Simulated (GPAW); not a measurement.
# Cost against accuracy in the optics of SiC (Moissanite 3C), part 2 of 2

Settings are changed, step by step, from a base run on SiC (Moissanite 3C).

GPAW 26.7.0; DFT, LDA, plane-wave PAW (GPAW data sets), scalar-relativistic, RPA, optical limit.

So far. Step 6 (Scissors of 1.2 eV): ε∞ goes from 6.82 to 6.03 and the main peak goes from 6.74 to 7.94 eV, at about the same cost with the bands' step included (this step alone took 3.9 s, against 3.9 s).

**7. Scissors of 1.6 eV (continued)**

The Im ε has structure finer than the step of the table below, so its rows give means over 0.5 eV, whole bins alone (the curve runs from 0 to 14.0 eV). Peaks (eV: height): base run 6.76: 22.2, 8.21: 14.4; scissors of 1.6 eV 8.33: 22.3, 9.82: 14.4.

The runs together. The Im ε by photon energy; means over each step:

| photon energy (eV) | base run | scissors of 1.6 eV |
| --- | --- | --- |
| 0.5 | 0.0168 | 0.00890 |
| 1.0 | 0.0349 | 0.0182 |
| 1.5 | 0.0556 | 0.0283 |
| 2.0 | 0.0812 | 0.0398 |
| 2.5 | 0.115 | 0.0534 |
| 3.0 | 0.165 | 0.0702 |
| 3.5 | 0.249 | 0.0920 |
| 4.0 | 0.440 | 0.122 |
| 4.5 | 1.40 | 0.166 |
| 5.0 | 3.25 | 0.239 |
| 5.5 | 6.41 | 0.393 |
| 6.0 | 9.82 | 1.09 |
| 6.5 | 17.0 | 2.87 |
| 7.0 | 17.5 | 5.70 |
| 7.5 | 9.35 | 8.92 |
| 8.0 | 11.9 | 15.2 |
| 8.5 | 11.2 | 19.5 |
| 9.0 | 8.22 | 9.80 |
| 9.5 | 6.64 | 11.0 |
| 10.0 | 6.39 | 12.4 |
| 10.5 | 5.11 | 8.27 |
| 11.0 | 3.45 | 7.16 |
| 11.5 | 2.56 | 6.36 |
| 12.0 | 2.69 | 5.39 |
| 12.5 | 2.86 | 3.87 |
| 13.0 | 1.99 | 2.71 |
| 13.5 | 1.82 | 2.55 |

ε∞ goes from 6.82 to 5.82 and the main peak goes from 6.74 to 8.34 eV, at about the same cost with the bands' step included (this step alone took 3.9 s, against 3.9 s).

**8. Scissors of 2 eV**

A scissors shift moves all empty bands up rigidly, as a cheap stand-in for the quasiparticle correction.

df.py reads:

```python
from gpaw.response.df import DielectricFunction

df = DielectricFunction('full.gpw', frequencies={'type': 'nonlinear', 'domega0': 0.03, 'omega2': 8},
                        ecut=50,
                        eta=0.15,
                        nbands=22,
                        eshift=2.0,
                        txt='df.txt')
for direction in ['x']:
    df.get_dielectric_function(xc='RPA', direction=direction, filename=f'df_{direction}.csv')
```

Started as:

```bash
> OMP_NUM_THREADS=1 python df.py
```

Numbers of over 12 decimals in the logs are rounded to 6 here.

The program printed:

```text
Using integrator: PointIntegrator
NonLinearFrequencyDescriptor(from 0.000 to 59.990 eV, 488 points)
Nonperiodic BCs:  [False False False]
Using integrator: PointIntegrator
NonLinearFrequencyDescriptor(from 0.000 to 59.990 eV, 488 points)
Nonperiodic BCs:  [False False False]

Calculating chi0 body with:
    Ground state adapter containing:
    Number of spins: 1
    Number of kpoints: 2744
    Number of irreducible kpoints: 104
    Number of completely occupied states: 4
    Number of partially occupied states: 4

    Linear response parametrization:
    q_c: [0.0, 0.0, 0.0]
[...]
Calculating chi0 optical extensions with:
    Ground state adapter containing:
    Number of spins: 1
    Number of kpoints: 2744
    Number of irreducible kpoints: 104
    Number of completely occupied states: 4
    Number of partially occupied states: 4

    Linear response parametrization:
    Number of frequency points: 488
    Planewave cutoff: 50.0
    Number of bands: 22
    Number of planewaves: 15
    Broadening (eta): 0.15
Integrating chi0 head and wings.

Symmetries of q_c:
    Direct symmetries (Uq -> q): 24
    Indirect symmetries (TUq -> q): 24
In total 48 allowed symmetries.

104 groups of equivalent kpoints. 96.209913% reduction.

Integral kind: spectral function wings
```

Wall time 3.9 s (1 thread of Arm Neoverse V1, shared host); peak memory 0.2 GiB.

Numbers from this step:

| Quantity | Value |
| --- | --- |
| electronic dielectric constant ε∞, mean over x, y and z (by symmetry where fewer were run) | 5.625 |
| main peak of Im epsilon, first axis | 8.746 eV |

The runs together. Im ε against photon energy; read off at these points:

| photon energy (eV) | base run | scissors of 2 eV |
| --- | --- | --- |
| 0.000 | 0 | 0 |
| 0.250 | 0.00831 | 0.00386 |
| 0.500 | 0.0168 | 0.00775 |
| 0.750 | 0.0255 | 0.0117 |
| 1.000 | 0.0347 | 0.0158 |
| 1.250 | 0.0446 | 0.0200 |
| 1.500 | 0.0554 | 0.0245 |
| 1.750 | 0.0674 | 0.0292 |
| 2.000 | 0.0809 | 0.0342 |
| 2.250 | 0.0964 | 0.0397 |
| 2.500 | 0.115 | 0.0456 |
| 2.750 | 0.137 | 0.0521 |
| 3.000 | 0.164 | 0.0593 |
| 3.250 | 0.199 | 0.0673 |
| 3.500 | 0.246 | 0.0765 |
| 3.750 | 0.313 | 0.0870 |
| 4.000 | 0.421 | 0.0992 |
| 4.250 | 0.647 | 0.114 |
| 4.500 | 1.34 | 0.131 |
| 4.750 | 2.41 | 0.152 |
| 5.000 | 3.20 | 0.178 |
| 5.250 | 4.43 | 0.212 |
| 5.500 | 6.66 | 0.258 |
| 5.750 | 7.81 | 0.325 |
| 6.000 | 9.46 | 0.434 |
| 6.250 | 12.8 | 0.662 |
| 6.500 | 16.3 | 1.36 |
| 6.750 | 22.2 | 2.40 |
| 7.000 | 18.7 | 3.21 |
| 7.250 | 10.3 | 4.45 |
| 7.500 | 9.06 | 6.69 |
| 7.750 | 9.83 | 7.82 |
| 8.000 | 11.4 | 9.50 |
| 8.208 | 14.4 | 12.5 |
| 8.250 | 14.3 | 12.9 |
| 8.500 | 11.4 | 16.4 |
| 8.750 | 7.87 | 22.2 |
| 9.000 | 8.53 | 18.7 |
| 9.250 | 7.92 | 10.4 |
| 9.500 | 6.59 | 9.09 |
| 9.750 | 5.81 | 9.86 |
| 10.000 | 6.78 | 11.5 |
| 10.250 | 5.63 | 14.4 |
| 10.500 | 5.14 | 11.4 |
| 10.750 | 4.71 | 7.94 |
| 11.000 | 3.21 | 8.55 |
| 11.250 | 2.90 | 8.00 |
| 11.500 | 2.57 | 6.64 |
| 11.750 | 2.29 | 5.89 |
| 12.000 | 2.65 | 6.82 |
| 12.250 | 3.16 | 5.68 |
| 12.500 | 2.92 | 5.17 |
| 12.750 | 2.35 | 4.76 |
| 13.000 | 1.92 | 3.22 |
| 13.250 | 1.89 | 2.93 |
| 13.500 | 1.87 | 2.61 |
| 13.750 | 1.58 | 2.32 |

ε∞ goes from 6.82 to 5.63 and the main peak goes from 6.74 to 8.75 eV, at about the same cost with the bands' step included (this step alone took 3.9 s, against 3.9 s).

**9. The ladder**

Times include the step that made the bands; memory is that of the last step alone.

Times are for 1 thread of Arm Neoverse V1, shared host. The runs compared:

| no. | run | electronic dielectric constant ε∞, mean over x, y and z (by symmetry where fewer were run) | main peak of Im epsilon, first axis (eV) | time | memory (GiB) |
| --- | --- | --- | --- | --- | --- |
| 1 | dielectric function, RPA | 6.819 | 6.742 | 25 s | 0.2 |
| 2 | scissors of 0.4 eV | 6.530 | 7.144 | 25 s | 0.2 |
| 3 | scissors of 0.8 eV | 6.270 | 7.544 | 25 s | 0.2 |
| 4 | scissors of 1.2 eV | 6.034 | 7.944 | 25 s | 0.2 |
| 5 | scissors of 1.6 eV | 5.820 | 8.342 | 25 s | 0.2 |
| 6 | scissors of 2 eV | 5.625 | 8.746 | 25 s | 0.2 |

**10. Summary of results**

| Property | Result |
| --- | --- |
| electronic dielectric constant ε∞, mean over x, y and z (by symmetry where fewer were run) (RPA) | 6.82 |
| main peak of Im epsilon, first axis | 6.74 eV |

In words: ε∞ moves most in “scissors of 2 eV” (-18 %), “scissors of 1.6 eV” (-15 %) and “scissors of 1.2 eV” (-12 %). On the mesh the gap is 1.31 eV and the least direct gap 4.51 eV, so on this mesh the band edges lie at different points. Across the runs of step 9 the electronic dielectric constant ε∞, mean over x, y and z (by symmetry where fewer were run) runs from 5.63 (scissors of 2 eV) to 6.82 (dielectric function, RPA). Excitons and phonon-assisted transitions are missing; LDA gaps are as a rule too small, which pulls the onset down and ε∞ up. The sum runs over mesh points, so small or evenly spaced maxima can still be ripples of the mesh.

[Machine, clock and banner lines and Python warnings are left out of the logs.]

[Logs are printed without paths, hosts, clocks, repeated set-up lines and the standing remarks that a program may print on its own settings, such as how far it seeks lower states.]

[Hosts, paths, dates, database ids (printed as entryN), source tags and the programs' standing remarks are cut or masked in the printed files.]
